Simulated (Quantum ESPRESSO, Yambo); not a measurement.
# A GW chain in Yambo: MgSiP2 (I-42d), part 2 of 3

How does a plane-wave GW calculation on MgSiP2 (I-42d) run from the first input to the gap?

Quantum ESPRESSO 7.5 and Yambo 5.3.0; LDA and many-body steps on it, plane waves. Known limits of the many-body steps: not at the basis limit.

So far. Step 2 (Ground state): The gap is direct, at Γ. Step 3 (Bands along the symmetry lines): The gap is 1.167 eV, as in the run before at this level.

## 4. Empty states on the mesh, 4×4×4 mesh, 137 bands

Level of this step: DFT, LDA, plane waves, norm-conserving pseudopotentials (Quantum ESPRESSO).

The sums over transitions need many empty states on a uniform mesh; this step solves for them.

pw.in reads:

```
&control
  calculation = 'nscf'
  prefix = 'x'
  outdir = 'o'
  pseudo_dir = 'pseudo'
/
&system
  ibrav = 0
  nat = 8
  ntyp = 3
  ecutwfc = 76.0
  nbnd = 137
  force_symmorphic = .true.
/
&electrons
  conv_thr = 1e-9
  electron_maxstep = 80
  diago_full_acc = .true.
  diago_thr_init = 5e-6
/
ATOMIC_SPECIES
  Mg 24.305 Mg.upf
  Si 28.085 Si.upf
  P 30.974 P.upf
CELL_PARAMETERS angstrom
  -2.8605000000 2.8605000000 5.0475000000
  2.8605000000 -2.8605000000 5.0475000000
  2.8605000000 2.8605000000 -5.0475000000
ATOMIC_POSITIONS crystal
  Mg 0.5000000000 0.5000000000 0.0000000000
  Mg 0.2500000000 0.7500000000 0.5000000000
  Si 0.0000000000 0.0000000000 0.0000000000
  Si 0.7500000000 0.2500000000 0.5000000000
  P 0.3750000000 0.3322693242 0.4572693242
  P 0.6677306758 0.1250000000 1.0427306758
  P 0.8750000000 0.9177306758 0.5427306758
  P 0.0822693242 0.6250000000 -0.0427306758
K_POINTS automatic
  4 4 4 0 0 0
```

Launch:

```bash
$ OMP_NUM_THREADS=1 mpirun -n 32 pw.x -nk 4 -in pw.in > pw.out
```

Output:

```text
[banner, memory and clock lines left out]
Program PWSCF v.7.5 starts

     Atomic positions and unit cell read from directory:
     o/x.save/

     Message from routine setup:
     using ibrav=0 with symmetry is DISCOURAGED, use correct ibrav instead

     bravais-lattice index     =            0
     lattice parameter (alat)  =      12.2238  a.u.
     unit-cell volume          =    1114.8510 (a.u.)^3
     number of atoms/cell      =            8
     number of atomic types    =            3
     number of electrons       =        48.00
     number of Kohn-Sham states=          137
     kinetic-energy cutoff     =      76.0000  Ry
     charge density cutoff     =     304.0000  Ry
     Exchange-correlation= SLA  PW   NOGX NOGC
                           (   1   4   0   0   0   0   0)

     celldm(1)=  12.223793  celldm(2)=   0.000000  celldm(3)=   0.000000
     celldm(4)=   0.000000  celldm(5)=   0.000000  celldm(6)=   0.000000

     crystal axes: (cart. coord. in units of alat)
               a(1) = (  -0.442216   0.442216   0.780314 )
               a(2) = (   0.442216  -0.442216   0.780314 )
               a(3) = (   0.442216   0.442216  -0.780314 )

     reciprocal axes: (cart. coord. in units 2 pi/alat)
               b(1) = (  0.000000  1.130668  0.640768 )
               b(2) = (  1.130668  0.000000  0.640768 )
               b(3) = (  1.130668  1.130668  0.000000 )
     Pseudo is Norm-conserving, Zval = 10.0
     Generated using ONCVPSP code by D. R. Hamann
     Using radial grid of 1510 points,  4 beta functions with:
     Pseudo is Norm-conserving + core correction, Zval =  4.0
     Generated using ONCVPSP code by D. R. Hamann
     Using radial grid of 1510 points,  6 beta functions with:
     Pseudo is Norm-conserving + core correction, Zval =  5.0
     Generated using ONCVPSP code by D. R. Hamann
     Using radial grid of 1298 points,  6 beta functions with:
     Mg               10.00    24.30500     Mg( 1.00)
     Si                4.00    28.08500     Si( 1.00)
     P                 5.00    30.97400     P ( 1.00)

      4 Sym. Ops. (no inversion) found

   Cartesian axes

     site n.     atom                  positions (alat units)
         1        Mg     tau(   1) = (   0.0000000   0.0000000   0.7803136  )
         2        Mg     tau(   2) = (   0.4422164  -0.0000000   0.3901568  )
         3        Si     tau(   3) = (   0.0000000   0.0000000   0.0000000  )
         4        Si     tau(   4) = (   0.0000000   0.4422164   0.3901568  )
         5        P      tau(   5) = (   0.1833158   0.2211082   0.1950784  )
         6        P      tau(   6) = (   0.2211082   0.7011170  -0.1950784  )
         7        P      tau(   7) = (   0.2589006   0.2211082   0.9753920  )
         8        P      tau(   8) = (   0.2211082  -0.2589006   0.5852352  )

     number of k points=    14
                       cart. coord. in units 2pi/alat
        k(    1) = (   0.0000000   0.0000000   0.0000000), wk =   0.0312500
        k(    2) = (   0.2826671   0.2826671   0.0000000), wk =   0.1250000
        k(    3) = (  -0.5653341  -0.5653341   0.0000000), wk =   0.0625000
[...]
k(   13) = (  -1.1306682  -1.1306682  -0.6407680), wk =   0.0312500
        k(   14) = (   0.2826671   0.5653341  -0.1601920), wk =   0.2500000

     Dense  grid:    99677 G-vectors     FFT dimensions: (  72,  72,  72)

     The potential is recalculated from file :
     o/x.save/charge-density

     Starting wfcs are   34 randomized atomic wfcs +  103 random wfcs

     Band Structure Calculation

     End of band structure calculation

          k = 0.0000 0.0000 0.0000 ( 12431 PWs)   bands (ev):

   -69.0124 -69.0123 -36.4808 -36.4789 -36.4297 -36.4297 -36.4285 -36.4285
    -7.1508  -4.2590  -4.2590  -4.0645  -3.0740   0.2877   1.0238   1.0238
     1.3529   2.0119   2.4130   3.4588   3.4588   4.8938   4.8938   5.2150
[...]
[... 6 further rows ...]
[...]
42.4068

          k = 0.2827 0.2827 0.0000 ( 12457 PWs)   bands (ev):

[...]
[... 6 further rows ...]
[...]
41.8848

          k =-0.5653-0.5653 0.0000 ( 12458 PWs)   bands (ev):

[...]
25.5813  25.5813  26.0482  26.0482  26.1267  26.1267  26.8771  26.8771
     [... 6 further rows ...]
    39.7174  39.7174  40.4595  40.4595  40.7757  40.7757  42.0561  42.0562
    42.5569

          k = 0.2827 0.0000 0.1602 ( 12446 PWs)   bands (ev):

     [... further k-points ...]

     highest occupied, lowest unoccupied level (ev):     5.2150    6.3820

     XML data file, pseudopotentials, collected wavefunctions
```

It took 15 s on 32 MPI ranks of Arm Neoverse V2, shared host; peak memory 2.2 GiB; 8.1 min of CPU time.

This step gave:

```yaml
gap: 1.167 eV
k_of_the_valence_top: 0, 0, 0
k_of_the_conduction_bottom: 0, 0, 0
least_direct_gap: 1.167 eV
k_points_computed: 14
lowest_point_of_the_top_converged_band_above_the_valence_top: 36.67 eV
```

On this mesh the gap is 1.167 eV.

## 5. Conversion and set-up

This step: Yambo 5.3.0; conversion and set-up on LDA, plane waves, norm-conserving pseudopotentials.

The states are converted to the many-body program's format and the q mesh is built.

Launch:

```bash
$ (cd o/x.save; p2y > p2y.log; mv SAVE ../..); yambo > setup.log
```

Output:

```text
 Yambo, version 5.3.0

 [02] CORE Variables Setup
 =========================

  [02.01] Unit cells
  ==================

  Cell kind             :  Unknown
  Atoms in the cell     :  Mg  Si  P
  number of Mg atoms    :  2
  number of Si atoms    :  2
  number of P  atoms    :   4

  List of atomic masses
  Mass of Mg    :  24.30500
  Mass of Si    :  28.08500
  Mass of P     :  30.97400

  List of atomic coordinates    : [cc]
  Mg1       :  0.000000  0.000000  9.538393  order 1
  Mg2       :   5.4056     -0.33928E-15   4.7692      order 2
  Si1       :  0.000000  0.000000  0.000000  order 3
  Si2       :  0.000000  5.405562  4.769196  order 4
  P1       :  2.240814  2.702781  2.384598  order 5
  P2       :  2.702781  8.570309 -2.384598  order 6
  P3       :   3.16475   2.70278  11.92299  order 7
  P4       :  2.702781 -3.164747  7.153794  order 8

  Alat factors          :  9.538393  9.538393  9.538393 [a.u.]
  Direct lattice volume :   1114.85    [a.u.]
  Direct lattice vectors:  A[ 1 ]  A[ 2 ]  A[ 3 ]
   A[ 1 ]: -0.566716  0.566716  1.000000  [iru]
  -5.405562  5.405562  9.538393  [cc]
   A[ 2 ]:  0.566716 -0.566716  1.000000  [iru]
   5.405562 -5.405562  9.538393  [cc]
   A[ 3 ]:  0.566716  0.566716 -1.000000  [iru]
   5.405562  5.405562 -9.538393  [cc]

  Recip. lattice volume :  0.222496 [a.u.]
  Recip. lattice vectors:  B[ 1 ]  B[ 2 ]  B[ 3 ]
   B[ 1 ]:  0.88229E-17  0.88228      0.50000      [iku]
   0.58118E-17  0.58118      0.32936      [cc]
   B[ 2 ]:  0.88228      0.88229E-17  0.50000      [iku]
   0.58118      0.58118E-17  0.32936      [cc]
   B[ 3 ]:  0.88228      0.88228     -0.10207E-16  [iku]
   0.58118      0.58118     -0.67239E-17  [cc]

  [02.02] Symmetries
  ==================

  Inversion symmetry    : yes
  Spatial inversion     : no
  Inversion index       :   5
  K-space Time-reversal : yes
  Magnetic symmetries   : no
  Time-reversal derived K-space symmetries:   5   8
  Group table correct   : yes
  Symmetries units      :  [cc]

   [S 1]:   1.0000     -0.50802E-17 -0.82227E-17 -0.50802E-17   1.0000     -0.82227E-17  0.32588E-17 -0.14828E-16   1.0000
   [S 2]:  -1.0000      0.50802E-17 -0.82227E-17  0.50802E-17  -1.0000     -0.82227E-17 -0.32588E-17  0.14828E-16   1.0000
   [S 3]:  0.50802E-17   1.0000      0.82227E-17  -1.0000     -0.50802E-17  0.82227E-17  0.14828E-16  0.32588E-17  -1.0000
   [S 4]: -0.50802E-17  -1.0000      0.82227E-17   1.0000      0.50802E-17  0.82227E-17 -0.14828E-16 -0.32588E-17  -1.0000
   [S*5]:  -1.0000      0.50802E-17  0.82227E-17  0.50802E-17  -1.0000      0.82227E-17 -0.32588E-17  0.14828E-16  -1.0000
   [S*6]:   1.0000     -0.50802E-17  0.82227E-17 -0.50802E-17   1.0000      0.82227E-17  0.32588E-17 -0.14828E-16  -1.0000
   [S*7]: -0.50802E-17  -1.0000     -0.82227E-17   1.0000      0.50802E-17 -0.82227E-17 -0.14828E-16 -0.32588E-17   1.0000
[...]
K [12]         [rlu]:  0.250000 -0.250000 -0.500000
[...]
K [13]         [rlu]: -0.500000 -0.500000 -0.500000
         WF components:  12434
  K [14]         [rlu]: -0.19398E-16 -0.25000      0.50000
         WF components:  12485

  [02.05] Energies & Occupations
  ==============================

  [X] === General ===
  [X] Electronic Temperature                        :  0.000000  0.000000 [eV K]
  [X] Bosonic    Temperature                        :  0.000000  0.000000 [eV K]
  [X] Finite Temperature mode                       : no
  [X] El. density                                   :  0.29055E+24 [cm-3]
  [X] Fermi Level                                   :  5.214979 [eV]

  [X] === Gaps and Widths ===
  [X] Conduction Band Min                           :  1.166980 [eV]
  [X] Valence Band Max                              :  0.000000 [eV]
  [X] Filled Bands                                  :  24
  [X] Empty Bands                                   :   25  137
  [X] Direct Gap                                    :  1.166980 [eV]
  [X] Direct Gap localized at k                     :  1
  [X] Indirect Gap                                  :  1.166980 [eV]
  [X] Indirect Gap between kpts                     :  1  1
  [X] Last valence band width                       :  0.779701 [eV]
  [X] 1st conduction band width                     :  1.494144 [eV]

  E @ K [ 1]:  [eV]
  -74.22736 -74.22724 -41.69579 -41.69390 -41.64465 -41.64465 -41.64347 -41.64347
[...]
occ @ K [ 1]
[...]
E @ K [ 2]:  [eV]
[...]
occ @ K [ 2]
[...]
E @ K [ 3]:  [eV]
[...]
occ @ K [ 3]
[...]
E @ K [ 8]:  [eV]
[...]
occ @ K [ 8]
[...]
E @ K [ 9]:  [eV]
[...]
occ @ K [ 9]
[...]
E @ K [10]:  [eV]
[...]
occ @ K [10]
[...]
E @ K [11]:  [eV]
[...]
occ @ K [11]
[...]
E @ K [12]:  [eV]
[...]
occ @ K [12]
[...]
E @ K [13]:  [eV]
[...]
occ @ K [13]
[...]
E @ K [14]:  [eV]
[...]
occ @ K [14]
[...]
0.000000  0.000000  0.000000  0.000000  0.000000  0.000000  0.000000  0.000000
   0.000000  0.000000  0.000000  0.000000  0.000000  0.000000  0.000000  0.000000

 [03] Transferred momenta grid and indexing
 ==========================================

 IBZ Q-points                                      :  14
 BZ  Q-points                                      :   64

 K/Q-points units:
 rlu = crystal or reduced units; cc = cartesian coordinates; iku = interal k-units

 Q [ 1]         [rlu]:  0.000000  0.000000  0.000000
 Q [ 2]         [rlu]: -0.90574E-17 -0.33010E-17  0.25000
 Q [ 3]         [rlu]:  0.18115E-16  0.66019E-17 -0.50000
[...]
Q [ 8]         [rlu]:  0.250000  0.250000  0.250000
 Q [ 9]         [rlu]:  0.250000  0.250000 -0.250000
 Q [10]         [rlu]:  0.250000  0.500000 -0.500000
 Q [11]         [rlu]:  0.250000 -0.250000  0.250000
 Q [12]         [rlu]:  0.250000  0.750000 -0.500000
 Q [13]         [rlu]:  0.500000  0.500000 -0.500000
 Q [14]         [rlu]: -0.33777E-16 -0.25000      0.50000

  [03.01] X indexes
  =================

   [03.01.01] Sigma indexes
   ========================

 [06] Game Over & Game summary
```

(Part 2 of 3 ends here.)

[Paths, hosts, dates, memory and timing lines, banners, echoed tables and standing remarks are left out of the program output.]

[Logs are printed without paths, hosts, clocks, repeated set-up lines and the standing remarks that a program may print on its own settings, such as how far it seeks lower states.]

[Runs of the session that timed out or met a known fault of the program may be left out.]

[Hosts, paths, dates, database ids (printed as entryN), source tags and the programs' standing remarks are cut or masked in the printed files.]
